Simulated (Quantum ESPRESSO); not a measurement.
# Collinear magnetic orders of TbCd with Quantum ESPRESSO, part 3 of 3

Does TbCd prefer parallel or opposed moments, or none?

Quantum ESPRESSO 7.5; PBE with U = 3.6 eV on Tb f (atomic projectors); plane waves with SSSP 1.3 efficiency PBE potentials, no spin-orbit coupling.

So far, absolute magnetization (μB): step 2 (start 1: ferro +) 6.30.

**5. Run 4 (antiferro q=(0,0,1/2) +−)**

This order needs a doubled cell of 4 atoms.

Contents of pw.in:

```
&CONTROL
  calculation = 'scf'
  prefix = 'pwscf'
  outdir = './tmp'
  pseudo_dir = './pseudo'
  disk_io = 'nowf'
  tprnfor = .true.
  tstress = .true.
/
&SYSTEM
  ibrav = 0
  celldm(1) = 8
  nat = 4
  ntyp = 3
  ecutwfc = 60
  ecutrho = 480
  nbnd = 41
  occupations = 'smearing'
  smearing = 'fd'
  degauss = 0.00999582
  nspin = 2
  starting_magnetization(1) = 0.3158
  starting_magnetization(2) = -0.3158
  starting_magnetization(3) = 0
/
&ELECTRONS
  conv_thr = 8d-09
  electron_maxstep = 150
  mixing_beta = 0.3
/
ATOMIC_SPECIES
Tb1   158.9254 Tb.paw.z_19.atompaw.wentzcovitch.v1.2.upf
Tb2   158.9254 Tb.paw.z_19.atompaw.wentzcovitch.v1.2.upf
Cd    112.4140 Cd.pbe-dn-rrkjus_psl.0.3.1.UPF
CELL_PARAMETERS alat
   0.8820296686691    0.0000000000000    0.0000000000000
   0.0000000000000    0.8820296686691    0.0000000000000
   0.0000000000000    0.0000000000000    1.7640593373382
ATOMIC_POSITIONS crystal
Tb1     0.0000000000    0.0000000000    0.0000000000
Tb2     0.0000000000    0.0000000000    0.5000000000
Cd      0.5000000000    0.5000000000    0.2500000000
Cd      0.5000000000    0.5000000000    0.7500000000
K_POINTS automatic
8 8 4 0 0 0
HUBBARD {atomic}
U Tb1-4f 3.6000
U Tb2-4f 3.6000
```

Run with:

```sh
$ OMP_NUM_THREADS=1 mpirun -n 4 pw.x -nk 4 -in pw.in > pw.out
```

The log of the run:

```text
     [... lines left out ...]
Program PWSCF v.7.5 starts
     [... lines left out ...]
     number of atoms/cell      =            4
     [... lines left out ...]
     number of electrons       =        62.00
     number of Kohn-Sham states=           41
     kinetic-energy cutoff     =      60.0000  Ry
     charge density cutoff     =     480.0000  Ry
     scf convergence threshold =      8.0E-09
     [... lines left out ...]
     16 Sym. Ops., with inversion, found
     [... lines left out ...]
     number of k points=    45  Fermi-Dirac smearing, width (Ry)=  0.0100
     [... lines left out ...]
     iteration # 62     ecut=    60.00 Ry     beta= 0.30
     [... lines left out ...]
     Magnetic moment per site  (integrated on atomic sphere of radius R)
     atom   1 (R=0.315)  charge= 17.0218  magn=  5.7364
     atom   2 (R=0.315)  charge= 16.9420  magn= -6.1938
     atom   3 (R=0.315)  charge= 11.1295  magn= -0.0021
     atom   4 (R=0.315)  charge= 11.1295  magn= -0.0021
     [... lines left out ...]
     Tr[ns(  1)] (up, down, total) =   6.99750  1.36908  8.36658
     [... lines left out ...]
     Tr[ns(  2)] (up, down, total) =   1.06570  7.00214  8.06784
     [... lines left out ...]
     the Fermi energy is    12.4373 ev
!    total energy              =   -1701.99766753 Ry
     estimated scf accuracy    <          5.8E-09 Ry
     smearing contrib. (-TS)   =      -0.05164284 Ry
     [... lines left out ...]
     total magnetization       =    -0.56 Bohr mag/cell
     absolute magnetization    =    12.29 Bohr mag/cell
     convergence has been achieved in  62 iterations
     [... lines left out ...]
     Total force =     0.008121     Total SCF correction =     0.000156
     [... lines left out ...]
          total   stress  (Ry/bohr**3)                   (kbar)     P=       25.15
     [... lines left out ...]
```

The job ended after 14 min (4 MPI ranks of Arm Neoverse V1, shared host; peak memory 2.1 GiB; 55 min of CPU time).

Read from the output:

```yaml
smearing_term_ts: 0.7026 eV
pressure: 2.515 GPa
magnetization: -0.556 μB
absolute_magnetization: 12.29 μB
final_state: antiferromagnetic
largest_moment: 6.194 μB
```

**6. Start 5: no spin polarisation**

Contents of pw.in:

```
&CONTROL
  calculation = 'scf'
  prefix = 'pwscf'
  outdir = './tmp'
  pseudo_dir = './pseudo'
  disk_io = 'nowf'
  tprnfor = .true.
  tstress = .true.
/
&SYSTEM
  ibrav = 0
  celldm(1) = 8
  nat = 2
  ntyp = 2
  ecutwfc = 60
  ecutrho = 480
  nbnd = 23
  occupations = 'smearing'
  smearing = 'fd'
  degauss = 0.00999582
/
&ELECTRONS
  conv_thr = 4d-09
  electron_maxstep = 150
  mixing_beta = 0.3
/
ATOMIC_SPECIES
Tb    158.9254 Tb.paw.z_19.atompaw.wentzcovitch.v1.2.upf
Cd    112.4140 Cd.pbe-dn-rrkjus_psl.0.3.1.UPF
CELL_PARAMETERS alat
   0.8820296686691    0.0000000000000    0.0000000000000
   0.0000000000000    0.8820296686691    0.0000000000000
   0.0000000000000    0.0000000000000    0.8820296686691
ATOMIC_POSITIONS crystal
Tb      0.0000000000    0.0000000000    0.0000000000
Cd      0.5000000000    0.5000000000    0.5000000000
K_POINTS automatic
8 8 8 0 0 0
HUBBARD {atomic}
U Tb-4f 3.6000
```

The log of the run:

```text
     [... lines left out ...]
Program PWSCF v.7.5 starts
     [... lines left out ...]
     number of atoms/cell      =            2
     [... lines left out ...]
     number of electrons       =        31.00
     number of Kohn-Sham states=           23
     kinetic-energy cutoff     =      60.0000  Ry
     charge density cutoff     =     480.0000  Ry
     scf convergence threshold =      4.0E-09
     [... lines left out ...]
     48 Sym. Ops., with inversion, found
     [... lines left out ...]
     number of k points=    35  Fermi-Dirac smearing, width (Ry)=  0.0100
     [... lines left out ...]
     iteration # 22     ecut=    60.00 Ry     beta= 0.30
     [... lines left out ...]
     Tr[ns(  1)] =   8.74997
     [... lines left out ...]
     the Fermi energy is    12.2322 ev
!    total energy              =    -850.31092404 Ry
     estimated scf accuracy    <          3.9E-09 Ry
     smearing contrib. (-TS)   =      -0.08772200 Ry
     [... lines left out ...]
     convergence has been achieved in  22 iterations
     [... lines left out ...]
     Total force =     0.000000     Total SCF correction =     0.000000
     [... lines left out ...]
          total   stress  (Ry/bohr**3)                   (kbar)     P=       29.58
     [... lines left out ...]
```

It took 43 s on 4 MPI ranks; peak memory 0.89 GiB.

This step gave:

- smearing term TS: 1.194 eV
- pressure: 2.958 GPa
- final state: non-magnetic (no spin polarisation)

**7. Ranking**

An order is kept where moments of 0.15 μB or more survive with the typed signs; meshes match where a doubled cell samples the same k points as the first cell.

Orders:

```csv
start,final state,typed order kept,energy over the lowest (meV a seeded atom),largest site moment (μB),net moment (μB a cell of the first run),mesh matched,CPU time (s)
ferro +,ferromagnetic,yes,297.3,6.051,6.29,yes,307.8
"antiferro q=(1/2,1/2,1/2) +-",antiferromagnetic,yes,378.3,6.086,0.1404,yes,1190
"antiferro q=(0,1/2,1/2) +-",antiferromagnetic,yes,0,6.176,0.06997,yes,3168
"antiferro q=(0,0,1/2) +-",antiferromagnetic,yes,160.9,6.194,0.2778,yes,3305
no spin polarisation,non-magnetic,-,9520,0,0,yes,170.4
```

**8. Fillings of the first corrected shells**

```csv
start,type,spin,occupation numbers
ferro +,Tb,up,1.000 1.000 1.000 1.000 1.000 1.000 1.000
ferro +,Tb,down,0.003 0.005 0.005 0.005 0.382 0.382 0.382
"antiferro q=(1/2,1/2,1/2) +-",Tb1,up,1.000 1.000 1.000 1.000 1.000 1.000 1.000
"antiferro q=(1/2,1/2,1/2) +-",Tb1,down,0.003 0.006 0.006 0.006 0.389 0.389 0.389
"antiferro q=(1/2,1/2,1/2) +-",Tb2,up,0.002 0.002 0.002 0.268 0.268 0.268 0.316
"antiferro q=(1/2,1/2,1/2) +-",Tb2,down,1.000 1.000 1.000 1.000 1.000 1.000 1.000
"antiferro q=(0,1/2,1/2) +-",Tb1,up,1.000 1.000 1.000 1.000 1.000 1.000 1.000
"antiferro q=(0,1/2,1/2) +-",Tb1,down,0.003 0.003 0.004 0.010 0.048 0.048 0.995
"antiferro q=(0,1/2,1/2) +-",Tb2,up,0.012 0.152 0.152 0.160 0.162 0.215 0.215
"antiferro q=(0,1/2,1/2) +-",Tb2,down,1.000 1.000 1.000 1.000 1.000 1.000 1.000
"antiferro q=(0,0,1/2) +-",Tb1,up,0.999 0.999 0.999 1.000 1.000 1.000 1.000
"antiferro q=(0,0,1/2) +-",Tb1,down,0.001 0.002 0.003 0.003 0.003 0.678 0.678
"antiferro q=(0,0,1/2) +-",Tb2,up,0.012 0.115 0.115 0.158 0.215 0.215 0.237
"antiferro q=(0,0,1/2) +-",Tb2,down,1.000 1.000 1.000 1.000 1.000 1.000 1.000
```

**9. Summary of results**

```json
{"moments, largest by run": "6.05, 6.09, 6.18, 6.19, 0 μB", "spread of the energies of the runs with moments": "378 meV a seeded atom"}
```

In words: Under a U these runs seem to end in unlike orbital states: the fillings of their corrected shells differ, or their energies lie too far apart for exchange alone. The differences are then no exchange energies, and the ranking says little of the magnetic order. Seeding all runs from one set of occupation matrices is the usual remedy. Open 4f shells have many stationary orbital fillings, so the state need not be the lowest, and spin-only moments miss the orbital part. Energies are free energies at an electronic temperature of 1580 K, which lowers moments and differences where the moments are itinerant.

[Logs and program files are shortened in this print: banners, set-up blocks, solver, clock and traceback lines can be left out without a mark of their own.]

[Logs are printed without paths, hosts, clocks, repeated set-up lines and the standing remarks that a program may print on its own settings, such as how far it seeks lower states.]

[Hosts, paths, dates, database ids (printed as entryN), source tags and the programs' standing remarks are cut or masked in the printed files.]

[Where a cell is said to come from a database of computed structures, the database is the Materials Project.]
